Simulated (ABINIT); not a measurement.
# A GW chain in ABINIT: CaF2 (Fluorite)

Aim: the G0W0 gap of CaF2 (Fluorite) on LDA, step by step.

Program: ABINIT 10.8.3. Level of theory: LDA and many-body steps on it, plane waves. Results are calculated unless marked as measured.

Report form: the programs' logs are mostly left out.

### 1. The structure

Symmetry: Fm-3m, No. 225, cubic system. The conventional cell has a = 5.462 Å, b = 5.462 Å, c = 5.462 Å, α = 90.00°, β = 90.00°, γ = 90.00°. Nearest to Ca lie 8 F at 2.37 Å. Nearest to F lie 4 Ca at 2.37 Å. Farther neighbours and most contacts between anions are not listed.

The cell and positions come from the Crystallography Open Database and are kept as given unless a step says otherwise.

### 2. Ground state

This step: ABINIT 10.8.3; DFT, LDA, plane waves, norm-conserving pseudopotentials.

The ground-state density comes first.

run.abi reads:

```
acell 3*1.0 Angstrom
rprim 
  0.000000000000 2.731000000000 2.731000000000
  2.731000000000 0.000000000000 2.731000000000
  2.731000000000 2.731000000000 -0.000000000000
ntypat 2
znucl 20 9
natom 3
typat 1 2 2
xred 
  0.000000000000 0.000000000000 0.000000000000
  0.250000000000 0.250000000000 0.250000000000
  0.750000000000 0.750000000000 0.750000000000
pp_dirpath "pseudos"
pseudos "Ca.upf, F.upf"
ecut 36
ngkpt 6 6 6
nshiftk 1
shiftk 0 0 0
kptopt 1
chksymbreak 0
nband 17
occopt 1
tolvrs 1e-10
nstep 60
prtwf 0
optforces 0
optstress 0
indata_prefix "in"
outdata_prefix "out"
tmpdata_prefix "tmp"
```

On the command line:

```console
$ OMP_NUM_THREADS=1 mpirun -n 4 abinit run.abi > log
```

Wall time 8 s (4 MPI ranks of Arm Neoverse V2, shared host); peak memory 0.3 GiB; 30 s of CPU time.

Numbers from this step:

- total energy: -2397.3132 eV
- gap: 6.948 eV
- k of the valence top: 0.5, 0.5, 0
- k of the conduction bottom: 0, 0, 0
- least direct gap: 7.206 eV

The gap is indirect, with the least direct gap 0.26 eV higher.

### 3. Bands along the symmetry lines

The cheap functional maps the bands first; the places of the edges decide which points the dearer methods must see.

run.abi reads:

```
acell 3*1.0 Angstrom
rprim 
  0.000000000000 2.731000000000 2.731000000000
  2.731000000000 0.000000000000 2.731000000000
  2.731000000000 2.731000000000 -0.000000000000
ntypat 2
znucl 20 9
natom 3
typat 1 2 2
xred 
  0.000000000000 0.000000000000 0.000000000000
  0.250000000000 0.250000000000 0.250000000000
  0.750000000000 0.750000000000 0.750000000000
pp_dirpath "pseudos"
pseudos "Ca.upf, F.upf"
ecut 36
iscf -2
irdden 1
kptopt 0
nkpt 50
kpt 
  0.00000000 0.00000000 0.00000000
  0.06250000 0.00000000 0.06250000
  0.12500000 0.00000000 0.12500000
  0.18750000 0.00000000 0.18750000
  0.25000000 0.00000000 0.25000000
  0.31250000 0.00000000 0.31250000
  0.37500000 0.00000000 0.37500000
  0.43750000 0.00000000 0.43750000
  0.50000000 0.00000000 0.50000000
  0.51562500 0.03125000 0.51562500
  0.53125000 0.06250000 0.53125000
  0.54687500 0.09375000 0.54687500
  0.56250000 0.12500000 0.56250000
  0.57812500 0.15625000 0.57812500
  0.59375000 0.18750000 0.59375000
  0.60937500 0.21875000 0.60937500
  0.62500000 0.25000000 0.62500000
  0.37500000 0.37500000 0.75000000
  0.32812500 0.32812500 0.65625000
  0.28125000 0.28125000 0.56250000
  0.23437500 0.23437500 0.46875000
  0.18750000 0.18750000 0.37500000
  0.14062500 0.14062500 0.28125000
  0.09375000 0.09375000 0.18750000
  0.04687500 0.04687500 0.09375000
  0.00000000 0.00000000 0.00000000
  0.06250000 0.06250000 0.06250000
  0.12500000 0.12500000 0.12500000
  0.18750000 0.18750000 0.18750000
  0.25000000 0.25000000 0.25000000
  0.31250000 0.31250000 0.31250000
  0.37500000 0.37500000 0.37500000
  0.43750000 0.43750000 0.43750000
  0.50000000 0.50000000 0.50000000
  0.50000000 0.46875000 0.53125000
  0.50000000 0.43750000 0.56250000
  0.50000000 0.40625000 0.59375000
  0.50000000 0.37500000 0.62500000
  0.50000000 0.34375000 0.65625000
  0.50000000 0.31250000 0.68750000
  0.50000000 0.28125000 0.71875000
  0.50000000 0.25000000 0.75000000
  0.50000000 0.21875000 0.71875000
  0.50000000 0.18750000 0.68750000
  0.50000000 0.15625000 0.65625000
  0.50000000 0.12500000 0.62500000
  0.50000000 0.09375000 0.59375000
  0.50000000 0.06250000 0.56250000
  0.50000000 0.03125000 0.53125000
  0.50000000 0.00000000 0.50000000
istwfk *1
nband 19
nbdbuf 2
tolwfr 1e-08
nstep 40
prtwf 0
prtvol 0
indata_prefix "in"
outdata_prefix "out"
tmpdata_prefix "tmp"
```

Run time: 11 s. Hardware: 4 MPI ranks; peak memory 0.3 GiB.

Numbers from this step:

* gap: 6.948 eV
* k of the valence top: 0.5, 0, 0.5
* k of the conduction bottom: 0, 0, 0
* least direct gap: 7.206 eV

The gap is 6.948 eV, as in the run before at this level.

The electronic bands at the labelled points (eV, zero at the top of the highest filled band):

| point | band 9 | band 10 | band 11 | band 12 | band 13 | band 14 | band 15 | band 16 |
| --- | --- | --- | --- | --- | --- | --- | --- | --- |
| Γ | -2.15 | -0.26 | -0.26 | -0.26 | 6.95 | 9.07 | 9.07 | 11.21 |
| halfway | -1.66 | -1.17 | -0.26 | -0.26 | 8.37 | 9.24 | 9.52 | 10.46 |
| X | -1.67 | -0.37 | -0.37 | 0.00 | 7.90 | 9.46 | 10.04 | 10.85 |
| halfway | -1.64 | -0.44 | -0.39 | -0.02 | 7.98 | 9.50 | 9.95 | 10.62 |
| U | -1.53 | -0.66 | -0.45 | -0.10 | 8.16 | 9.64 | 9.74 | 10.29 |
| jump to K | -1.53 | -0.66 | -0.45 | -0.10 | 8.16 | 9.64 | 9.74 | 10.29 |
| halfway | -1.37 | -1.22 | -0.82 | -0.23 | 8.52 | 9.16 | 9.42 | 10.53 |
| Γ | -2.15 | -0.26 | -0.26 | -0.26 | 6.95 | 9.07 | 9.07 | 11.21 |
| halfway | -1.71 | -0.84 | -0.52 | -0.52 | 8.27 | 9.18 | 9.18 | 10.80 |
| L | -1.32 | -1.27 | -0.85 | -0.85 | 9.29 | 9.29 | 9.68 | 10.34 |
| halfway | -1.30 | -0.98 | -0.51 | -0.43 | 8.53 | 9.47 | 9.79 | 10.24 |
| W | -1.06 | -1.06 | -0.28 | -0.09 | 8.23 | 9.67 | 9.87 | 9.87 |
| halfway | -1.50 | -0.58 | -0.33 | -0.04 | 8.05 | 9.55 | 9.88 | 10.42 |
| X | -1.67 | -0.37 | -0.37 | 0.00 | 7.90 | 9.46 | 10.04 | 10.85 |

### 4. Empty states on the mesh, 4×4×4 mesh, 42 bands

The sums over transitions need many empty states on a uniform mesh; this step solves for them.

run.abi reads:

```
acell 3*1.0 Angstrom
rprim 
  0.000000000000 2.731000000000 2.731000000000
  2.731000000000 0.000000000000 2.731000000000
  2.731000000000 2.731000000000 -0.000000000000
ntypat 2
znucl 20 9
natom 3
typat 1 2 2
xred 
  0.000000000000 0.000000000000 0.000000000000
  0.250000000000 0.250000000000 0.250000000000
  0.750000000000 0.750000000000 0.750000000000
pp_dirpath "pseudos"
pseudos "Ca.upf, F.upf"
ecut 36
ngkpt 4 4 4
nshiftk 1
shiftk 0 0 0
kptopt 1
chksymbreak 0
iscf -2
irdden 1
istwfk *1
nband 42
nbdbuf 4
tolwfr 1e-09
nstep 60
prtvol 0
indata_prefix "in"
outdata_prefix "out"
tmpdata_prefix "tmp"
```

Run time: 5.1 s. Hardware: 4 MPI ranks; peak memory 0.28 GiB.

Numbers from this step:

```yaml
gap: 6.948 eV
k_of_the_valence_top: 0.5, 0.5, 0
k_of_the_conduction_bottom: 0, 0, 0
least_direct_gap: 7.206 eV
k_points_computed: 8
lowest_point_of_the_top_converged_band_above_the_valence_top: 38.65 eV
```

On this mesh the gap is 6.948 eV.

### 5. Screening, 4×4×4 mesh, 38 bands, screening to 106.1 eV

The RPA dielectric matrix is built and inverted for each q.

This step: RPA screening on LDA, plane waves, norm-conserving pseudopotentials.

Edit run.abi of step 4 so:

```diff
@@ -21,10 +21,11 @@
 chksymbreak 0
-iscf -2
-irdden 1
 istwfk *1
-nband 42
-nbdbuf 4
-tolwfr 1e-09
-nstep 60
-prtvol 0
+occopt 1
+irdwfk 1
+optdriver 3
+nband 38
+ecuteps 3.9
+inclvkb 2
+awtr 1
+symchi 1
 indata_prefix "in"
```

Wall time 4.9 s (4 MPI ranks); peak memory 0.51 GiB.

Numbers from this step:

```yaml
eps_infinity_with_local_fields_on_this_mesh_along_the_program_s_q_direction: 2.219
the_same_without_local_fields: 2.377
plasma_frequency: 28.50 eV
plane_waves_in_the_screening_matrix: 113
```

Local fields lower ε∞ by 7 %. On a Γ-centred mesh this coarse the value itself is usually too large, while a short band sum pulls it down.

### 6. Self-energy, 4×4×4 mesh, 38 bands, screening to 106.1 eV

The self-energy is evaluated for the states that the input lists, and the levels follow from it, in one-shot runs by the linearised quasiparticle equation.

This step: G0W0 on LDA, plane waves, norm-conserving pseudopotentials.

Edit run.abi of step 5 so:

```diff
@@ -24,8 +24,17 @@
 irdwfk 1
-optdriver 3
+optdriver 4
 nband 38
+gwcalctyp 0
+ecutsigx 36
+symsigma 1
+nkptgw 2
+kptgw 
+  0.5000000000 0.5000000000 0.0000000000
+  0.0000000000 0.0000000000 0.0000000000
+bdgw 
+  10 14
+  10 15
 ecuteps 3.9
-inclvkb 2
-awtr 1
-symchi 1
+irdscr 1
+ppmodel 1
 indata_prefix "in"
```

Run time: 2.9 s. Hardware: 4 MPI ranks; peak memory 0.16 GiB.

Numbers from this step:

- G0W0 gap on the points computed: 10.74 eV
- starting gap on the mesh: 6.948 eV
- k of the valence top: 0.5, 0.5, 0
- k of the conduction bottom: 0, 0, 0
- Z at the valence top: 0.812
- Z at the conduction bottom: 0.89
- least direct G0W0 gap on the computed points: 11.04 eV

The gap on the mesh goes from 6.95 eV to 10.74 eV, a correction of +3.79 eV.

Limits: finite bands, cutoff and mesh; coarse k mesh. v1 is the top filled band, c1 the lowest empty one. Levels before and after the correction, in eV, zero at the valence-band top of each column:

|  | conduction bottom | valence top |
| --- | --- | --- |
| Kohn-Sham | 6.95 | 0.00 |
| G0W0 | 10.74 | 0.00 |

|  | level | energy (eV) |
| --- | --- | --- |
| Kohn-Sham | (0.5 0.5 0) v3-v2 | -0.369 |
| Kohn-Sham | (0.5 0.5 0) v1 | 0.000 |
| Kohn-Sham | (0.5 0.5 0) c1 | 7.900 |
| Kohn-Sham | (0.5 0.5 0) c2 | 9.456 |
| Kohn-Sham | Γ v3-v1 | -0.257 |
| Kohn-Sham | Γ c1 | 6.948 |
| Kohn-Sham | Γ c2-c3 | 9.067 |
| G0W0 | (0.5 0.5 0) v3-v2 | -0.380 |
| G0W0 | (0.5 0.5 0) v1 | 0.000 |
| G0W0 | (0.5 0.5 0) c1 | 12.826 |
| G0W0 | (0.5 0.5 0) c2 | 15.290 |
| G0W0 | Γ v3-v1 | -0.306 |
| G0W0 | Γ c1 | 10.737 |
| G0W0 | Γ c2-c3 | 14.883 |

### 7. Where the time went

Times are wall times on 4 MPI ranks of Arm Neoverse V2, shared host, good to a factor of about two.

| step | time | share | memory (GiB) |
| --- | --- | --- | --- |
| ground state | 8 s | 25 % | 0.3 |
| bands along the symmetry lines | 11 s | 35 % | 0.3 |
| empty states on the mesh | 5.1 s | 16 % | 0.28 |
| screening | 4.9 s | 15 % | 0.51 |
| self-energy | 2.9 s | 9 % | 0.16 |

### 8. Summary of results

- LDA gap: 6.95 eV, indirect
- G0W0 gap on the mesh: 10.74 eV
- GW settings: 4×4×4 mesh, 38 bands, screening to 106.1 eV, Godby-Needs plasmon pole
- known limits: not at the basis limit; coarse k mesh

In words: G0W0 moves the gap on the mesh from 6.95 eV to 10.74 eV (+3.79 eV), with Z of 0.81 and 0.89 at the edges. Local fields lower the RPA ε∞ on this mesh from 2.38 to 2.22; a Γ-centred mesh this coarse tends to raise both, most where the direct gap is narrow, while a short band sum lowers them. Only 2 of the mesh's irreducible points were corrected, so a valley elsewhere could overtake. Bands and cutoff are finite, so the gap is not at the basis limit. The miss can reach some tenths of an eV and take either sign; the mesh is an error of its own. In the G0W0 run levels were corrected at 2 k points alone, so a gap called «on the mesh» is the least over those, and an edge elsewhere would be missed. The 4×4×4 mesh is coarse for this cell, which bears on the long-range parts of exchange and screening.

[Paths, hosts, dates, memory and timing lines, banners, echoed tables and standing remarks are left out of the program output.]

[Logs are printed without paths, hosts, clocks, repeated set-up lines and the standing remarks that a program may print on its own settings, such as how far it seeks lower states.]

[Runs of the session that timed out or met a known fault of the program may be left out.]

[Hosts, paths, dates, database ids (printed as entryN), source tags and the programs' standing remarks are cut or masked in the printed files.]

[G0W0 gaps are taken among the corrected bands and points alone; a level outside them can change the order at an edge.]

[Where the unnamed code stands beside ABINIT at settings called matched, ABINIT's density can come from a denser mesh and the files from another edition; pairs whose starting gaps differed by over 0.03 eV were left out, so agreement reads better than it is.]
